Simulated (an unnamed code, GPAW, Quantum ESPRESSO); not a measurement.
# Angle-resolved view of monolayer LiC12, part 4 of 9

Wanted: the bands by layer, the work function or ionisation potential, and valence spectra of monolayer LiC12.

unnamed code, Quantum ESPRESSO 7.5 and GPAW 26.7.0; DFT, LDA, plane-wave PAW, default files, scalar-relativistic (the session's first sound run).

So far, work function, upper face (eV): step 3 (relaxation) 3.63; step 4 (layer-resolved bands, DOS and potential) 3.63.

**5. The same cell in Quantum ESPRESSO**

This step: DFT, LDA, plane waves, ultrasoft GBRV pseudopotentials, scalar-relativistic (Quantum ESPRESSO 7.5).

The main run's cell is run in Quantum ESPRESSO, with other potentials, to see which digits hang on the program.

scf.in reads:

```
&control
  calculation = 'scf'
  prefix = 'pes'
  outdir = './tmp'
  pseudo_dir = './pp'
  tprnfor = .true.
/
&system
  ibrav = 0
  nat = 13
  ntyp = 2
  ecutwfc = 40.0
  ecutrho = 200.0
  occupations = 'smearing'
  nbnd = 37
  smearing = 'fd'
  degauss = 0.00367
/
&electrons
  conv_thr = 7.8e-08
  mixing_beta = 0.3
  electron_maxstep = 120
  mixing_mode = 'local-TF'
/
ATOMIC_SPECIES
C 12.0110 c_lda_v1.2.uspp.F.UPF
Li 6.9400 li_lda_v1.4.uspp.F.UPF
CELL_PARAMETERS angstrom
 4.251004061 -0.000000000 -0.000000000
 -2.125502031 3.681477509 -0.000000000
 -0.000000000 -0.000000000 18.716847361
ATOMIC_POSITIONS crystal
C 1.000000000 0.333346975 0.593711527
C 0.333346975 -0.000000000 0.593711527
C 0.666653026 0.666653026 0.593711527
C 1.000000000 0.666653026 0.593711527
C 0.666653026 -0.000000000 0.593711527
C 0.333346975 0.333346975 0.593711527
Li -0.000000000 0.000000000 0.500000000
C 1.000000000 0.666653026 0.406288473
C 0.666653026 0.000000000 0.406288473
C 0.333346975 0.333346975 0.406288473
C 1.000000000 0.333346975 0.406288473
C 0.333346975 0.000000000 0.406288473
C 0.666653026 0.666653026 0.406288473
K_POINTS automatic
12 12 1 0 0 0
```

The run is started by

```sh
> OMP_NUM_THREADS=1 mpirun -n 4 pw.x -nk 4 -in scf.in > scf.out
```

What it wrote:

```text
Program PWSCF v.7.5 starts

     This program is part of the open-source Quantum ESPRESSO suite
     for quantum simulation of materials; please cite
         "P. Giannozzi et al., J. Phys.:Condens. Matter 21 395502 (2009);
         "P. Giannozzi et al., J. Phys.:Condens. Matter 29 465901 (2017);
         "P. Giannozzi et al., J. Chem. Phys. 152 154105 (2020);
          URL
     in publications or presentations arising from this work. More details at

     Parallel version (MPI & OpenMP), running on       4 processor cores
     Number of MPI processes:                 4
     Threads/MPI process:                     1

     MPI processes distributed on     1 nodes
     324578 MiB available memory on the printing compute node when the environment starts

     Current dimensions of program PWSCF are:
     Max number of different atomic species (ntypx) = 10
     Max number of k-points (npk) =  40000
     Max angular momentum in pseudopotentials (lmaxx) =  4
     Message from routine setup:
     using ibrav=0 with symmetry is DISCOURAGED, use correct ibrav instead

     K-points division:     npool     =       4
     Subspace diagonalization in iterative solution of the eigenvalue problem:
     a serial algorithm will be used

     G-vector sticks info
     --------------------
     sticks:   dense  smooth     PW     G-vecs:    dense   smooth      PW
     Sum         889     721    211                94323    67487   10691

     Using Slab Decomposition

     bravais-lattice index     =            0
     lattice parameter (alat)  =       8.0332  a.u.
     unit-cell volume          =    1976.7101 (a.u.)^3
     number of atoms/cell      =           13
     number of atomic types    =            2
     number of electrons       =        51.00
     number of Kohn-Sham states=           37
     kinetic-energy cutoff     =      40.0000  Ry
     charge density cutoff     =     200.0000  Ry
     scf convergence threshold =      7.8E-08
     mixing beta               =       0.3000
     number of iterations used =            8  local-TF  mixing
     Exchange-correlation=  SLA  PZ   NOGX NOGC
                           (   1   1   0   0   0   0   0)

     celldm(1)=   8.033233  celldm(2)=   0.000000  celldm(3)=   0.000000
     celldm(4)=   0.000000  celldm(5)=   0.000000  celldm(6)=   0.000000

     crystal axes: (cart. coord. in units of alat)
               a(1) = (   1.000000  -0.000000  -0.000000 )
               a(2) = (  -0.500000   0.866025  -0.000000 )
               a(3) = (  -0.000000  -0.000000   4.402924 )

     reciprocal axes: (cart. coord. in units 2 pi/alat)
               b(1) = (  1.000000  0.577350  0.000000 )
               b(2) = (  0.000000  1.154701  0.000000 )
               b(3) = (  0.000000  0.000000  0.227122 )

     PseudoPot. # 1 for C  read from file:
     ./pp/c_lda_v1.2.uspp.F.UPF
     Pseudo is Ultrasoft + core correction, Zval =  4.0
     Generated by new atomic code, or converted to UPF format
     Using radial grid of  721 points,  4 beta functions with:
                l(1) =   0
                l(2) =   0
                l(3) =   1
                l(4) =   1
     Q(r) pseudized with  8 coefficients,  rinner =    1.100   1.100   1.100

     PseudoPot. # 2 for Li read from file:
     ./pp/li_lda_v1.4.uspp.F.UPF
     Pseudo is Ultrasoft, Zval =  3.0
     Generated by new atomic code, or converted to UPF format
     Using radial grid of  751 points,  5 beta functions with:
                l(1) =   0
                l(2) =   0
                l(3) =   0
                l(4) =   1
                l(5) =   1
     Q(r) pseudized with 10 coefficients,  rinner =    1.150   1.150   1.150

     atomic species   valence    mass     pseudopotential
     C                 4.00    12.01100     C ( 1.00)
     Li                3.00     6.94000     Li( 1.00)

     24 Sym. Ops., with inversion, found

   Cartesian axes

     site n.     atom                  positions (alat units)
         1        C      tau(   1) = (   0.8333265   0.2886869   2.6140667  )
         2        C      tau(   2) = (   0.3333470  -0.0000000   2.6140667  )
         3        C      tau(   3) = (   0.3333265   0.5773385   2.6140667  )
         4        C      tau(   4) = (   0.6666735   0.5773385   2.6140667  )
         5        C      tau(   5) = (   0.6666530  -0.0000000   2.6140667  )
         6        C      tau(   6) = (   0.1666735   0.2886869   2.6140667  )
         7        Li     tau(   7) = (  -0.0000000   0.0000000   2.2014619  )
         8        C      tau(   8) = (   0.6666735   0.5773385   1.7888572  )
         9        C      tau(   9) = (   0.6666530   0.0000000   1.7888572  )
        10        C      tau(  10) = (   0.1666735   0.2886869   1.7888572  )
        11        C      tau(  11) = (   0.8333265   0.2886869   1.7888572  )
        12        C      tau(  12) = (   0.3333470   0.0000000   1.7888572  )
        13        C      tau(  13) = (   0.3333265   0.5773385   1.7888572  )

     number of k points=    19  Fermi-Dirac smearing, width (Ry)=  0.0037
                       cart. coord. in units 2pi/alat
        k(    1) = (   0.0000000   0.0000000   0.0000000), wk =   0.0138889
        k(    2) = (   0.0000000   0.0962250   0.0000000), wk =   0.0833333
        k(    3) = (   0.0000000   0.1924501   0.0000000), wk =   0.0833333
        k(    4) = (   0.0000000   0.2886751   0.0000000), wk =   0.0833333
        k(    5) = (   0.0000000   0.3849002   0.0000000), wk =   0.0833333
        k(    6) = (   0.0000000   0.4811252   0.0000000), wk =   0.0833333
        k(    7) = (   0.0000000  -0.5773503   0.0000000), wk =   0.0416667
        k(    8) = (   0.0833333   0.1443376   0.0000000), wk =   0.0833333
        k(    9) = (   0.0833333   0.2405626   0.0000000), wk =   0.1666667
        k(   10) = (   0.0833333   0.3367877   0.0000000), wk =   0.1666667
        k(   11) = (   0.0833333   0.4330127   0.0000000), wk =   0.1666667
        k(   12) = (   0.0833333   0.5292377   0.0000000), wk =   0.1666667
        k(   13) = (   0.1666667   0.2886751   0.0000000), wk =   0.0833333
        k(   14) = (   0.1666667   0.3849002   0.0000000), wk =   0.1666667
        k(   15) = (   0.1666667   0.4811252   0.0000000), wk =   0.1666667
        k(   16) = (   0.1666667   0.5773503   0.0000000), wk =   0.0833333
        k(   17) = (   0.2500000   0.4330127   0.0000000), wk =   0.0833333
        k(   18) = (   0.2500000   0.5292377   0.0000000), wk =   0.1666667
        k(   19) = (   0.3333333   0.5773503   0.0000000), wk =   0.0277778

     Dense  grid:    94323 G-vectors     FFT dimensions: (  40,  40, 160)

[...]

     total energy              =    -152.65012066 Ry
     estimated scf accuracy    <       0.00002901 Ry

     iteration # 12     ecut=    40.00 Ry     beta= 0.30
     Davidson diagonalization with overlap
     ethr =  5.69E-08,  avg # of iterations = 10.9

     negative rho (up, down):  4.190E-04 0.000E+00

     total energy              =    -152.65012394 Ry
     estimated scf accuracy    <       0.00002113 Ry

     iteration # 13     ecut=    40.00 Ry     beta= 0.30
     Davidson diagonalization with overlap
     ethr =  4.14E-08,  avg # of iterations =  5.9

     negative rho (up, down):  4.075E-04 0.000E+00

     total energy              =    -152.65012841 Ry
     estimated scf accuracy    <       0.00000029 Ry

     iteration # 14     ecut=    40.00 Ry     beta= 0.30
     Davidson diagonalization with overlap
     ethr =  5.76E-10,  avg # of iterations =  2.2

     negative rho (up, down):  4.318E-04 0.000E+00

     total energy              =    -152.65012866 Ry
     estimated scf accuracy    <       0.00000014 Ry

     iteration # 15     ecut=    40.00 Ry     beta= 0.30
     Davidson diagonalization with overlap
     ethr =  2.69E-10,  avg # of iterations =  2.0

     negative rho (up, down):  4.478E-04 0.000E+00

     End of self-consistent calculation

          k = 0.0000 0.0000 0.0000 (  8357 PWs)   bands (ev):

   -45.5845 -19.8186 -19.7356 -12.9193 -12.9193 -12.8045 -12.8045 -12.7178
   -12.7178 -12.6364 -12.6364 -11.1736 -11.1273 -10.9745 -10.9199  -8.6081
    -7.8539  -3.3193  -3.3193  -3.3040  -3.3040  -1.2119  -1.2119  -0.7100
    -0.7100  -0.2581  -0.2581  -0.0625  -0.0625   3.0428   3.8334   4.3350
     5.6653   5.9215   7.9283   7.9283   8.0800

          k = 0.0000 0.0962 0.0000 (  8386 PWs)   bands (ev):

   -45.5845 -19.7639 -19.6808 -13.6235 -13.5281 -13.3367 -13.2299 -12.6395
   -12.5666 -12.2108 -12.1221 -10.7924 -10.7783 -10.5697 -10.5210  -8.5434
    -7.7877  -3.5411  -3.5233  -3.4439  -3.4273  -1.8587  -1.7302  -1.0159
    -0.8815  -0.2250  -0.0682   0.5276   0.6794   3.1106   3.9085   4.4091
     5.7326   5.9970   7.9620   8.0581   8.1544

          k = 0.0000 0.1925 0.0000 (  8402 PWs)   bands (ev):

   -45.5844 -19.5999 -19.5167 -14.5792 -14.4889 -13.7503 -13.6396 -12.8990
   -12.8438 -11.5292 -11.4465 -10.1376 -10.1222  -9.6284  -9.5882  -8.3492
    -7.5896  -4.1439  -4.1203  -3.8066  -3.7855  -2.7856  -2.3141  -1.9575
    -1.4695   0.2458   0.8836   0.9968   1.6213   3.3120   4.1336   4.6305
     5.9303   6.2231   8.0694   8.1601   8.3661

          k = 0.0000 0.2887 0.0000 (  8448 PWs)   bands (ev):

   -45.5843 -19.3273 -19.2439 -15.5180 -15.4289 -14.0748 -13.9603 -13.1900
   -13.1429 -10.7608 -10.6853  -9.3867  -9.3615  -8.5966  -8.5578  -8.0249
    -7.2616  -4.9955  -4.9648  -4.3748  -4.3459  -3.7419  -2.9263  -2.7804
    -1.9319   0.5338   1.2729   1.9547   2.6659   3.6405   4.5080   4.9967
     6.2452   6.5992   7.9938   8.3447   8.3540

          k = 0.0000 0.3849 0.0000 (  8450 PWs)   bands (ev):

[...]
6.6013   7.1241   7.2705   8.1587   8.3029

          k = 0.0000 0.4811 0.0000 (  8466 PWs)   bands (ev):

[...]
6.3771   6.9383   7.3368   7.4484   7.4608

          k = 0.0000-0.5774 0.0000 (  8450 PWs)   bands (ev):

[...]
6.2443   6.4973   6.5263   6.9117   7.0404

          k = 0.0833 0.1443 0.0000 (  8412 PWs)   bands (ev):

[...]
5.8651   6.1477   7.9978   8.0852   8.2989

          k = 0.0833 0.2406 0.0000 (  8426 PWs)   bands (ev):

[...]
6.1225   6.4487   8.0675   8.1420   8.4329

          k = 0.0833 0.3368 0.0000 (  8444 PWs)   bands (ev):

[...]
6.4811   6.8987   7.6403   8.2501   8.2740

          k = 0.0833 0.4330 0.0000 (  8458 PWs)   bands (ev):

[...]
6.6094   7.1902   7.4384   7.4934   7.7950

          k = 0.0833 0.5292 0.0000 (  8444 PWs)   bands (ev):

[...]
6.1746   6.6471   6.7320   7.0295   7.1871

          k = 0.1667 0.2887 0.0000 (  8428 PWs)   bands (ev):

[...]
6.4307   6.8231   8.0163   8.0266   8.0495

          k = 0.1667 0.3849 0.0000 (  8479 PWs)   bands (ev):

[...]
6.7960   7.2906   7.3418   7.6212   7.9539

          k = 0.1667 0.4811 0.0000 (  8473 PWs)   bands (ev):

[...]
6.4612   6.5201   7.0067   7.3178   7.4958

          k = 0.1667 0.5774 0.0000 (  8452 PWs)   bands (ev):

[...]
5.8716   6.7308   6.7729   7.0742   7.1369

          k = 0.2500 0.4330 0.0000 (  8464 PWs)   bands (ev):

[...]
6.5476   6.7563   7.0510   7.0925   7.5463

          k = 0.2500 0.5292 0.0000 (  8443 PWs)   bands (ev):

   -45.5842 -17.8178 -17.7415 -17.1745 -17.0830 -16.5384 -16.4405 -10.9970
   -10.9334  -9.8966  -9.8379  -8.8146  -8.7603  -6.5249  -6.4493  -6.3667
    -6.3261  -6.2349  -5.8585  -5.8141  -5.5529  -5.5099  -4.9054  -4.7625
    -4.0800   2.9188   3.6107   4.0782   4.7067   5.2381   5.3694   5.8812
     6.1203   6.6213   6.7822   7.0892   7.4061

          k = 0.3333 0.5774 0.0000 (  8460 PWs)   bands (ev):

   -45.5842 -17.3120 -17.2962 -17.1849 -17.1849 -17.0600 -17.0600  -9.9549
    -9.9549  -9.8791  -9.8791  -9.8616  -9.8362  -6.1759  -6.1759  -6.1197
    -6.1197  -6.0787  -6.0585  -5.6675  -5.6675  -5.5260  -5.0337  -4.7308
    -4.7308   4.0041   4.0041   4.3342   4.7102   4.7651   4.7651   5.7792
     5.7792   6.5698   7.3763   7.3766   7.3806

     the Fermi energy is     0.7799 ev

!    total energy              =    -152.65012869 Ry
     estimated scf accuracy    <       0.00000001 Ry
     smearing contrib. (-TS)   =      -0.00117765 Ry
     internal energy E=F+TS    =    -152.64895104 Ry

     The total energy is F=E-TS. E is the sum of the following terms:
     one-electron contribution =   -1601.95569155 Ry
     hartree contribution      =     810.74937491 Ry
     xc contribution           =     -47.00913404 Ry
     ewald contribution        =     685.56649963 Ry

     convergence has been achieved in  15 iterations

     negative rho (up, down):  4.478E-04 0.000E+00

     Forces acting on atoms (cartesian axes, Ry/au):

     atom    1 type  1   force =     0.00008932   -0.00015470    0.00175073
     atom    2 type  1   force =    -0.00017863   -0.00000000    0.00175073
     atom    3 type  1   force =     0.00008932    0.00015470    0.00175073
     atom    4 type  1   force =    -0.00008932    0.00015470    0.00175073
     atom    5 type  1   force =     0.00017863    0.00000000    0.00175073
     atom    6 type  1   force =    -0.00008932   -0.00015470    0.00175073
     atom    7 type  2   force =    -0.00000000   -0.00000000    0.00000000
     atom    8 type  1   force =    -0.00008932    0.00015470   -0.00175073
     atom    9 type  1   force =     0.00017863    0.00000000   -0.00175073
     atom   10 type  1   force =    -0.00008932   -0.00015470   -0.00175073
     atom   11 type  1   force =     0.00008932   -0.00015470   -0.00175073
     atom   12 type  1   force =    -0.00017863   -0.00000000   -0.00175073
     atom   13 type  1   force =     0.00008932    0.00015470   -0.00175073

     Total force =     0.006096     Total SCF correction =     0.000162

     XML data file, charge density, pseudopotentials, collected wavefunctions

     Called by init_run:

     Called by electrons:

     Called by c_bands:

     Called by *egterg:

     Called by h_psi:

     General routines

     Parallel routines

=------------------------------------------------------------------------------=
   JOB DONE.
=------------------------------------------------------------------------------=
```

Numbers from this step:

```
free energy  : -2076.9108 eV
Fermi energy : 0.7799 eV
```

**6. Quantum ESPRESSO: planar potential**

pp.x writes the bare plus Hartree potential and average.x takes its planar mean, whose flat part in the vacuum is the vacuum level.

pp.in reads:

```
&inputpp
  prefix = 'pes'
  outdir = './tmp'
  filplot = 'v.dat'
  plot_num = 11
/
```

average.in reads:

```
1
v.dat
1.0
400
3
3.779
```

The run is started by

```sh
> OMP_NUM_THREADS=1 pp.x -in pp.in > pp.out
> OMP_NUM_THREADS=1 average.x < average.in > average.out
```

What it wrote:

```text
[banner, memory and clock lines left out]
Program POST-PROC v.7.5 starts

          URL

     ./tmp/pes.save/

     IMPORTANT: XC functional enforced from input :
     Exchange-correlation= PZ
                           (   1   1   0   0   0   0   0)
     Any further DFT definition will be discarded
     Please, verify this is what you really want

     G-vector sticks info

     negative rho (up, down):  4.478E-04 0.000E+00

     Calling punch_plot, plot_num =  11
     Writing data to file  v.dat
     Message from routine chdens:
     namelist plot not found or invalid, exiting
```

This step gave:

```yaml
work_function_upper_face: 3.639 eV
work_function_lower_face: 3.639 eV
```

From the Fermi level. The planar mean, electrostatic potential by z:

z (Å), planar mean, electrostatic potential (eV) and a bar from the least value:
```
        0        3.6 ##############################
        1        3.6 ##############################
        2        3.6 ##############################
        3        3.6 ##############################
        4        3.6 ##############################
        5        3.6 ##############################
        6        3.4 ##############################
        7       -5.7 #####################
        8      -15.4 ############
        9       -0.1 ###########################
       10        0.1 ###########################
       11      -28.4 
       12        0.1 ###########################
       13        3.5 ##############################
       14        3.6 ##############################
       15        3.6 ##############################
       16        3.6 ##############################
       17        3.6 ##############################
       18        3.6 ##############################
```

(Part 4 of 9 ends here.)

[Logs are printed without paths, hosts, clocks, repeated set-up lines and the standing remarks that a program may print on its own settings, such as how far it seeks lower states.]

[Hosts, paths, dates, database ids (printed as entryN), source tags and the programs' standing remarks are cut or masked in the printed files.]

[Maps of the electrostatic potential energy from the unnamed code leave out the sawtooth potential of an applied field or a dipole correction, so their vacuum need not be flat; work functions include it.]
